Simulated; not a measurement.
## Collinear magnetic orders of CrSiTe3: cost of one run

PBEsol with U = 3.5 eV on Cr d; plane-wave spin-polarised DFT, collinear, default PAW files, self-consistent single point. The cell holds 10 atoms.

An open shell under U can end in several orbital states, so this order is run again from the occupation matrices of the lowest run so far.

File input.yaml:

```yaml
crystal:
  lattice:
    - [3.4152614328, 1.9718021076, 7.2576780084]
    - [-3.4152614328, 1.9718021076, 7.2576780084]
    - [0.0, -3.9436042152, 7.2576780084]
  atoms:
    - { symbol: Cr, position: [0.6661873, 0.6661873, 0.6661873], spin: 3.0 }
    - { symbol: Cr, position: [0.3338127, 0.3338127, 0.3338127], spin: -3.0 }
    - { symbol: Si, position: [0.05220242, 0.05220242, 0.05220242] }
    - { symbol: Si, position: [0.94779758, 0.94779758, 0.94779758] }
    - { symbol: Te, position: [0.72118351, 0.07765044, 0.43974779] }
    - { symbol: Te, position: [0.43974779, 0.72118351, 0.07765044] }
    - { symbol: Te, position: [0.07765044, 0.43974779, 0.72118351] }
    - { symbol: Te, position: [0.92234956, 0.56025221, 0.27881649] }
    - { symbol: Te, position: [0.56025221, 0.27881649, 0.92234956] }
    - { symbol: Te, position: [0.27881649, 0.92234956, 0.56025221] }
magnetization:
  spin_polarized: true
kpoints:
  mp_grid: { grid: [6, 6, 6] }
hamiltonian:
  xc: pbesol
  hubbard:
    occupation_matrices:
      a0_more:
        matrix:
          - [0.9916, 0.0017, -0.0002, -0.0006, -0.0001]
          - [0.0017, 0.7852, -0.0009, 0.1319, -0.0018]
          - [-0.0002, -0.0009, 0.7848, -0.0009, -0.1291]
          - [-0.0006, 0.1319, -0.0009, 0.9017, 0.0003]
          - [-0.0001, -0.0018, -0.1291, 0.0003, 0.9052]
      a0_less:
        matrix:
          - [0.0415, 0.0005, 0.0, -0.0013, 0.0]
          - [0.0005, 0.1439, -0.0001, -0.0707, 0.0006]
          - [0.0, -0.0001, 0.142, 0.0006, 0.0712]
          - [-0.0013, -0.0707, 0.0006, 0.0738, -0.0001]
          - [0.0, 0.0006, 0.0712, -0.0001, 0.0751]
      a1_more:
        matrix:
          - [0.9916, 0.0017, -0.0002, -0.0006, -0.0001]
          - [0.0017, 0.7852, -0.0009, 0.1319, -0.0018]
          - [-0.0002, -0.0009, 0.7848, -0.0009, -0.1291]
          - [-0.0006, 0.1319, -0.0009, 0.9017, 0.0003]
          - [-0.0001, -0.0018, -0.1291, 0.0003, 0.9052]
      a1_less:
        matrix:
          - [0.0415, 0.0005, 0.0, -0.0013, 0.0]
          - [0.0005, 0.1439, -0.0001, -0.0707, 0.0006]
          - [0.0, -0.0001, 0.142, 0.0006, 0.0712]
          - [-0.0013, -0.0707, 0.0006, 0.0738, -0.0001]
          - [0.0, 0.0006, 0.0712, -0.0001, 0.0751]
    sites:
      - { site: 0, l: d, u_eff: 3.5, starting_ns: [{ spin: up, occupation_matrix: a0_more }, { spin: down, occupation_matrix: a0_less }] }
      - { site: 1, l: d, u_eff: 3.5, starting_ns: [{ spin: up, occupation_matrix: a1_less }, { spin: down, occupation_matrix: a1_more }] }
    projectors: ortho-atomic
scf:
  occupations: { method: fermi_dirac, width: 0.05 }
  lower_state_search: "off"
checkpoint:
  write: ground.run
  compress: false
  write_wavefunctions: false
  write_every: 100000
```

Started as:

```bash
$ dft run input.yaml --threads 4 --pin off --max-ram 15360MiB --backend cpu --events-out ev --progress --plain --runs-dir out
```

The cutoff in use is 420 eV. For reference, a run of the same kind (10 atoms, 40 k-points, 83 bands, 5,713 plane waves and two spins; 13 SCF cycles) took 92 s and 2 GiB on the same hardware.

In doubt: warnings of the run leave room for a lower electronic state (in some of the runs), so energies may not be the lowest and differences between runs may mislead.

**Question.** How long does this run take on 4 threads of Arm Neoverse V2, shared host, and how much memory does it need?

A cutoff of 420 eV is a sphere of radius 10.5 Å⁻¹, so a cell of 293 Å³ holds about V·G³/6π² = 5,731 plane waves. Symmetry cuts the 6×6×6 mesh from 216 to 112 points. The run has 112 k-points, 83 bands, 5,713 plane waves and two spins. Taking the work of a cycle as k-points × spins × bands × plane waves, that is 2.8 times the reference, or 4.3 min at the reference's 13 cycles. The run needed 14 SCF cycles, which makes it about 4.6 min. One copy of the wavefunctions takes 1.6 GiB at 16 bytes a coefficient, against 0.57 GiB in the reference; grids, projectors and work arrays come on top. Measured: about 3.6 min, with a peak of 4.1 GiB. The run was quicker than this simple count says.

[Logs and program files are shortened in this print: banners, set-up blocks, solver, clock and traceback lines can be left out without a mark of their own.]

[Logs are printed without paths, hosts, clocks, repeated set-up lines and the standing remarks that a program may print on its own settings, such as how far it seeks lower states.]

[Hosts, paths, dates, database ids (printed as entryN), source tags and the programs' standing remarks are cut or masked in the printed files.]

[Where a cell is said to come from a database of computed structures, the database is the Materials Project.]
